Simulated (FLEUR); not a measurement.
# Magnetic state of CrPdO2 from several starts, part 2 of 3

A self-consistent run ends on one state, which hangs on the start. Several orders of CrPdO2 are started in FLEUR and their energies compared.

FLEUR MaX-R8.1; PBEsol; all-electron FLAPW, Dirac cores, scalar-relativistic bands.

So far. Step 2 (Order 1, typed as ferro +): After 26 cycles the largest moment stands at 2.68 μB.

## 3. Run 2 (antiferro q=(0,1/2,1/2) +-)

Another pattern of signs weighs the neighbour shells otherwise.

The cell is doubled to 8 atoms to hold this order. The mesh is halved along the doubled vector, so that both cells sample the same points. The k list default-1 (kpts.xml, not shown) is a Γ-centred 8×4×8 mesh.

inp.xml reads:

```
<?xml version="1.0" encoding="UTF-8" standalone="no"?>
<fleurInput fleurInputVersion="0.39">
   <comment>
      CrPdO2
   </comment>
   <calculationSetup>
      <cutoffs Kmax="4.4" Gmax="13.2" GmaxXC="13.2" numbands="0"/>
      <scfLoop itmax="130" minDistance="0.00002" maxIterBroyd="15" imix="Anderson" alpha="0.05" precondParam="0.0" spinf="2.0" sdNocoIR="T"/>
      <coreElectrons ctail="T" frcor="F" kcrel="0" coretail_lmax="0"/>
      <xcFunctional name="PBEs" relativisticCorrections="F"/>
      <magnetism jspins="2"/>
      <soc l_soc="F" theta="0.0" phi="0.0" spav="F"/>
      <expertModes spex="0" secvar="F"/>
      <geometryOptimization l_f="F" forcealpha="1.0" forcemix="BFGS" epsdisp="0.00001" epsforce="0.00001"/>
      <ldaU l_linMix="F" mixParam="0.05" spinf="1.0"/>
   </calculationSetup>
   <cell>
      <bzIntegration valenceElectrons="84.0" mode="hist" fermiSmearingEnergy="0.00293995">
         <kPointListSelection listName="default-1"/>
         <xi:include xmlns:xi="http://www.w3.org/2001/XInclude" href="kpts.xml"> </xi:include>
      </bzIntegration>
      <xi:include xmlns:xi="http://www.w3.org/2001/XInclude" href="sym.xml"> </xi:include>
      <bulkLattice scale="1.0">
         <bravaisMatrix>
            <row-1>    2.7817832282459318     1.6060632956172374    11.3750129740966681</row-1>
            <row-2>   -5.5635664565296583     3.2121265911777828    22.7500259482122296</row-2>
            <row-3>   -2.7817832283026234    -1.6060632957873127    22.7500259481933362</row-3>
         </bravaisMatrix>
      </bulkLattice>
   </cell>
   <atomSpecies>
      <species name="Chromium (3.000" element="Cr" atomicNumber="24">
         <mtSphere radius="2.32" gridPoints="767" logIncrement="0.016"/>
         <atomicCutoffs lmax="8" lnonsphr="6"/>
         <electronConfig flipSpins="F">
            <coreConfig>(1s1/2) (2s1/2) (2p1/2) (2p3/2)</coreConfig>
            <valenceConfig>(3s1/2) (3p1/2) (3p3/2) (4s1/2) (3d3/2) (3d5/2)</valenceConfig>
            <stateOccupation state="(4s1/2)" spinUp="0.5" spinDown="0.5"/>
            <stateOccupation state="(3d3/2)" spinUp="1.0" spinDown="1.0"/>
            <stateOccupation state="(3d5/2)" spinUp="3.0" spinDown="0.0"/>
         </electronConfig>
         <energyParameters s="4" p="4" d="3" f="4"/>
         <lo type="SCLO" l="0" n="3" eDeriv="0"/>
         <lo type="SCLO" l="1" n="3" eDeriv="0"/>
      </species>
      <species name="Chromium (-3.000" element="Cr" atomicNumber="24">
         <mtSphere radius="2.32" gridPoints="767" logIncrement="0.016"/>
         <atomicCutoffs lmax="8" lnonsphr="6"/>
         <electronConfig flipSpins="F">
            <coreConfig>(1s1/2) (2s1/2) (2p1/2) (2p3/2)</coreConfig>
            <valenceConfig>(3s1/2) (3p1/2) (3p3/2) (4s1/2) (3d3/2) (3d5/2)</valenceConfig>
            <stateOccupation state="(4s1/2)" spinUp="0.5" spinDown="0.5"/>
            <stateOccupation state="(3d3/2)" spinUp="1.0" spinDown="1.0"/>
            <stateOccupation state="(3d5/2)" spinUp="0.0" spinDown="3.0"/>
         </electronConfig>
         <energyParameters s="4" p="4" d="3" f="4"/>
         <lo type="SCLO" l="0" n="3" eDeriv="0"/>
         <lo type="SCLO" l="1" n="3" eDeriv="0"/>
      </species>
      <species name="Palladium (Pd)" element="Pd" atomicNumber="46">
         <mtSphere radius="2.39" gridPoints="791" logIncrement="0.016"/>
         <atomicCutoffs lmax="8" lnonsphr="6"/>
         <electronConfig flipSpins="F">
            <coreConfig>(1s1/2) (2s1/2) (2p1/2) (2p3/2) (3s1/2) (3p1/2) (3p3/2) (4s1/2) (3d3/2) (3d5/2)</coreConfig>
            <valenceConfig>(4p1/2) (4p3/2) (5s1/2) (4d3/2) (4d5/2)</valenceConfig>
            <stateOccupation state="(5s1/2)" spinUp="0.500000" spinDown="0.500000"/>
            <stateOccupation state="(4d3/2)" spinUp="1.800000" spinDown="1.800000"/>
            <stateOccupation state="(4d5/2)" spinUp="2.700000" spinDown="2.700000"/>
         </electronConfig>
         <energyParameters s="5" p="5" d="4" f="4"/>
         <lo type="SCLO" l="1" n="4" eDeriv="0"/>
      </species>
      <species name="Oxygen (O)" element="O" atomicNumber="8">
         <mtSphere radius="1.31" gridPoints="433" logIncrement="0.024"/>
         <atomicCutoffs lmax="6" lnonsphr="4"/>
         <electronConfig flipSpins="F">
            <coreConfig>(1s1/2)</coreConfig>
            <valenceConfig>(2s1/2) (2p1/2) (2p3/2)</valenceConfig>
            <stateOccupation state="(2p1/2)" spinUp="0.666667" spinDown="0.666667"/>
            <stateOccupation state="(2p3/2)" spinUp="1.333333" spinDown="1.333333"/>
         </electronConfig>
         <energyParameters s="2" p="2" d="3" f="4"/>
      </species>
   </atomSpecies>
   <atomGroups>
      <atomGroup species="Chromium (3.000">
         <relPos label="                   1">1.000/2.000 .0000000000 1.000/2.000</relPos>
         <force calculate="T" relaxXYZ="TTT"/>
      </atomGroup>
      <atomGroup species="Chromium (-3.000">
         <relPos label="                   2">1.000/2.000 1.000/2.000 1.000/2.000</relPos>
         <force calculate="T" relaxXYZ="TTT"/>
      </atomGroup>
      <atomGroup species="Palladium (Pd)">
         <relPos label="                   3">.0000000000 .0000000000 .0000000000</relPos>
         <force calculate="T" relaxXYZ="TTT"/>
      </atomGroup>
      <atomGroup species="Palladium (Pd)">
         <relPos label="                   4">.0000000000 1.000/2.000 .0000000000</relPos>
         <force calculate="T" relaxXYZ="TTT"/>
      </atomGroup>
      <atomGroup species="Oxygen (O)">
         <relPos label="                   5">-.1113259100 .0000000000 -.1113259100</relPos>
         <relPos label="                   7">.1113259100 .0000000000 .1113259100</relPos>
         <force calculate="T" relaxXYZ="TTT"/>
      </atomGroup>
      <atomGroup species="Oxygen (O)">
         <relPos label="                   6">-.1113259100 1.000/2.000 -.1113259100</relPos>
         <relPos label="                   8">.1113259100 1.000/2.000 .1113259100</relPos>
         <force calculate="T" relaxXYZ="TTT"/>
      </atomGroup>
   </atomGroups>
   <output dos="F" band="F" slice="F">
      <bandDOS minEnergy="-.5*Htr" maxEnergy="0.5*Htr" sigma="0.015" storeEVData="T"/>
      <plotting iplot="0" polar="F">
         <plot TwoD="T" vec1="  1.0  0.0  0.0" vec2="  0.0  1.0  0.0" vec3="  0.0  0.0  1.0" zero="  0.0  0.0  0.0" file="plot"/>
      </plotting>
      <moessbauerParams electricFieldGradient="F" isomerShift="F" coreHyperfine="F" valenceHyperfine="F"/>
   </output>
</fleurInput>
```

crystal.txt reads:

```
CrPdO2
&input film=F cartesian=F /
1.47205629008  0.84989209532  6.01939763970
-2.94411258018  1.69978419061  12.03879527941
-1.47205629011  -0.84989209541  12.03879527940
1.8897261246
1.0 1.0 1.0

8
24 0.50000000000  0.00000000000  0.50000000000 : 3.000
24 0.50000000000  0.50000000000  0.50000000000 : -3.000
46 0.00000000000  0.00000000000  0.00000000000
46 0.00000000000  0.50000000000  0.00000000000
8 0.88867409000  0.00000000000  0.88867409000
8 0.88867409000  0.50000000000  0.88867409000
8 0.11132591000  0.00000000000  0.11132591000
8 0.11132591000  0.50000000000  0.11132591000

&kpt div1=8 div2=4 div3=8 gamma=T /
```

Launch:

```
$ OMP_NUM_THREADS=1 inpgen -f crystal.txt > inpgen.log  # inp.xml is then edited as shown
$ OMP_NUM_THREADS=1 mpirun -n 4 fleur_MPI > fleur.log
```

What it wrote:

```text
[banner, memory and clock lines left out]
Welcome to FLEUR        (www.flapw.de)
      MaX-Release 8.1          (www.max-centre.eu)

 ========== k-point set info ==========
 Selected k-point list: default-1
 k-point list type: mesh
 8 x 4 x 8
 Number of k points: 132

 [... set-up left out ...]
 Iteration:     1   Distance:      41.61132562 me/bohr^3
 Iteration:     2   Distance:      31.63403377 me/bohr^3
 Iteration:     3   Distance:      25.55531018 me/bohr^3
 Iteration:     4   Distance:      13.94152998 me/bohr^3
 Iteration:     5   Distance:      16.06663354 me/bohr^3
 Iteration:     6   Distance:       5.33897267 me/bohr^3
 Iteration:     7   Distance:       2.40918405 me/bohr^3
 Iteration:     8   Distance:       2.04932558 me/bohr^3
 Iteration:     9   Distance:       0.89751848 me/bohr^3
 Iteration:    10   Distance:       1.12485620 me/bohr^3
 Iteration:    11   Distance:       0.78891803 me/bohr^3
 Iteration:    12   Distance:       0.16879273 me/bohr^3
 Iteration:    13   Distance:       0.06365061 me/bohr^3
 Iteration:    14   Distance:       0.05768440 me/bohr^3
 Iteration:    15   Distance:       0.01285748 me/bohr^3
 Iteration:    16   Distance:       0.01116894 me/bohr^3

--- out.xml (last complete iteration) ---
<iteration numberForCurrentRun="   15" overallNumber="   15">
         [... left out ...]
         <bandgap value="0.0037417298" units="eV"/>
         <sumValenceSingleParticleEnergies value="-36.1158753919" units="Htr"/>
         <FermiEnergy value="0.3241879311" units="Htr"/>
         [... left out ...]
         <magneticMomentsInMTSpheres units="muBohr">
            <globalMagMoment atomType="1" vec="0.00000   0.00000   2.57869"/>
            <globalMagMoment atomType="2" vec="0.00000   0.00000  -2.57869"/>
            <globalMagMoment atomType="3" vec="0.00000   0.00000  -0.01880"/>
            <globalMagMoment atomType="4" vec="0.00000   0.00000   0.01880"/>
            <globalMagMoment atomType="5" vec="0.00000   0.00000   0.00139"/>
            <globalMagMoment atomType="6" vec="0.00000   0.00000  -0.00139"/>
         </magneticMomentsInMTSpheres>
         [... left out ...]
         <totalEnergy value="   -12489.0004048868" units="Htr">
            <sumOfEigenvalues value="    -7395.0196534438">
               <coreElectrons value="-7358.9037780518"/>
               <valenceElectrons value="-36.1158753919"/>
            </sumOfEigenvalues>
         [... left out ...]
            <freeEnergy value="-12489.0027093506"/>
            <extrapolationTo0K value="-12489.0015571187"/>
         </totalEnergy>
         <densityConvergence units="me/bohr^3">
            <chargeDensity spin="1" distance="0.0083948325"/>
            <chargeDensity spin="2" distance="0.0083948323"/>
            <overallChargeDensity distance="0.0107971278"/>
            <spinDensity distance="0.0128574832"/>
         </densityConvergence>
      </iteration>
```

It took 12 min on 4 MPI ranks of Arm Neoverse V2, shared host; peak memory 0.86 GiB.

The run was cut off at its time limit.

After 16 cycles the density distance stands at 0.011 me/bohr³, still falling.

## 4. Order 3, typed as antiferro q=(0,0,1/2) +-

An opposed order shows whether neighbours prefer unlike signs.

The cell is doubled to 8 atoms to hold this order. The mesh is halved along the doubled vector, so that both cells sample the same points. The k list default-1 (kpts.xml, not shown) is a Γ-centred 8×8×4 mesh.

Changes to inp.xml since step 3:

```diff
@@ -24,5 +24,5 @@
          <bravaisMatrix>
-            <row-1>    2.7817832282459318     1.6060632956172374    11.3750129740966681</row-1>
-            <row-2>   -5.5635664565296583     3.2121265911777828    22.7500259482122296</row-2>
-            <row-3>   -2.7817832283026234    -1.6060632957873127    22.7500259481933362</row-3>
+            <row-1>    2.7817832282837265     1.6060632955794427    11.3750129740966681</row-1>
+            <row-2>   -2.7817832282837265     1.6060632955794427    11.3750129740966681</row-2>
+            <row-3>    0.0000000000000000    -6.4242531826957165    22.7500259481933362</row-3>
          </bravaisMatrix>
@@ -86,3 +86,3 @@
       <atomGroup species="Chromium (3.000">
-         <relPos label="                   1">1.000/2.000 .0000000000 1.000/2.000</relPos>
+         <relPos label="                   1">1.000/2.000 1.000/2.000 .0000000000</relPos>
          <force calculate="T" relaxXYZ="TTT"/>
@@ -94,7 +94,4 @@
       <atomGroup species="Palladium (Pd)">
-         <relPos label="                   3">.0000000000 .0000000000 .0000000000</relPos>
-         <force calculate="T" relaxXYZ="TTT"/>
-      </atomGroup>
-      <atomGroup species="Palladium (Pd)">
-         <relPos label="                   4">.0000000000 1.000/2.000 .0000000000</relPos>
+         <relPos label="                   3">.0000000000 .0000000000 -1.000/4.000</relPos>
+         <relPos label="                   4">.0000000000 .0000000000 1.000/4.000</relPos>
          <force calculate="T" relaxXYZ="TTT"/>
@@ -102,4 +99,4 @@
       <atomGroup species="Oxygen (O)">
-         <relPos label="                   5">-.1113259100 .0000000000 -.1113259100</relPos>
-         <relPos label="                   7">.1113259100 .0000000000 .1113259100</relPos>
+         <relPos label="                   5">-.1113259100 -.1113259100 .1943370450</relPos>
+         <relPos label="                   7">.1113259100 .1113259100 -.1943370450</relPos>
          <force calculate="T" relaxXYZ="TTT"/>
@@ -107,4 +104,4 @@
       <atomGroup species="Oxygen (O)">
-         <relPos label="                   6">-.1113259100 1.000/2.000 -.1113259100</relPos>
-         <relPos label="                   8">.1113259100 1.000/2.000 .1113259100</relPos>
+         <relPos label="                   6">-.1113259100 -.1113259100 -.3056629550</relPos>
+         <relPos label="                   8">.1113259100 .1113259100 .3056629550</relPos>
          <force calculate="T" relaxXYZ="TTT"/>
```

crystal.txt reads:

```
CrPdO2
&input film=F cartesian=F /
1.47205629010  0.84989209530  6.01939763970
-1.47205629010  0.84989209530  6.01939763970
0.00000000000  -3.39956838140  12.03879527940
1.8897261246
1.0 1.0 1.0

8
24 0.50000000000  0.50000000000  0.25000000000 : 3.000
24 0.50000000000  0.50000000000  0.75000000000 : -3.000
46 0.00000000000  0.00000000000  0.00000000000
46 0.00000000000  0.00000000000  0.50000000000
8 0.88867409000  0.88867409000  0.44433704500
8 0.88867409000  0.88867409000  0.94433704500
8 0.11132591000  0.11132591000  0.05566295500
8 0.11132591000  0.11132591000  0.55566295500

&kpt div1=8 div2=8 div3=4 gamma=T /
```

What it wrote:

```text
[banner, memory and clock lines left out]
Welcome to FLEUR        (www.flapw.de)
      MaX-Release 8.1          (www.max-centre.eu)

 ========== k-point set info ==========
 Selected k-point list: default-1
 k-point list type: mesh
 0 x 0 x 0
 Number of k points: 80

 [... set-up left out ...]
 Iteration:     1   Distance:      41.58456077 me/bohr^3
 Iteration:     2   Distance:      31.61903800 me/bohr^3
 Iteration:     3   Distance:      25.53154037 me/bohr^3
 Iteration:     4   Distance:      13.91972024 me/bohr^3
 Iteration:     5   Distance:      15.90633103 me/bohr^3
[...]
<sumOfEigenvalues value="    -7395.0187065174">
               <coreElectrons value="-7358.9032520465"/>
               <valenceElectrons value="-36.1154544710"/>
            </sumOfEigenvalues>
         [... left out ...]
            <freeEnergy value="-12489.0031774062"/>
            <extrapolationTo0K value="-12489.0020616339"/>
         </totalEnergy>
         <densityConvergence units="me/bohr^3">
            <chargeDensity spin="1" distance="0.0000024141"/>
            <chargeDensity spin="2" distance="0.0000036784"/>
            <overallChargeDensity distance="0.0000037462"/>
            <spinDensity distance="0.0000049682"/>
         </densityConvergence>
      </iteration>
```

Run time: 8.6 min. Hardware: 4 MPI ranks; peak memory 0.66 GiB.

Spin moment in the muffin-tin sphere by atom:

```
atom  spin moment in the muffin-tin sphere (μB)
 Cr1                                       2.57
 Cr2                                      -2.57
 Pd3                                       0.00
 Pd4                                       0.00
  O5                                      -0.01
  O6                                       0.01
  O7                                      -0.01
  O8                                       0.01
```

Numbers from this step:

```
free energy                                                       : -339843.0893 eV
program's band gap on this mesh (in a metal only a level spacing) : 0.009116 eV
magnetization                                                     : 0 μB
final state                                                       : antiferromagnetic
```

It lies 48.4 meV a seeded atom under the first start, and its largest moment is 2.57 μB against 2.68 μB.

(Part 2 of 3 ends here.)

[Logs and program files are shortened in this print: banners, set-up blocks, solver, clock and traceback lines can be left out without a mark of their own.]

[Logs are printed without paths, hosts, clocks, repeated set-up lines and the standing remarks that a program may print on its own settings, such as how far it seeks lower states.]

[Hosts, paths, dates, database ids (printed as entryN), source tags and the programs' standing remarks are cut or masked in the printed files.]

[Where a cell is said to come from a database of computed structures, the database is the Materials Project.]
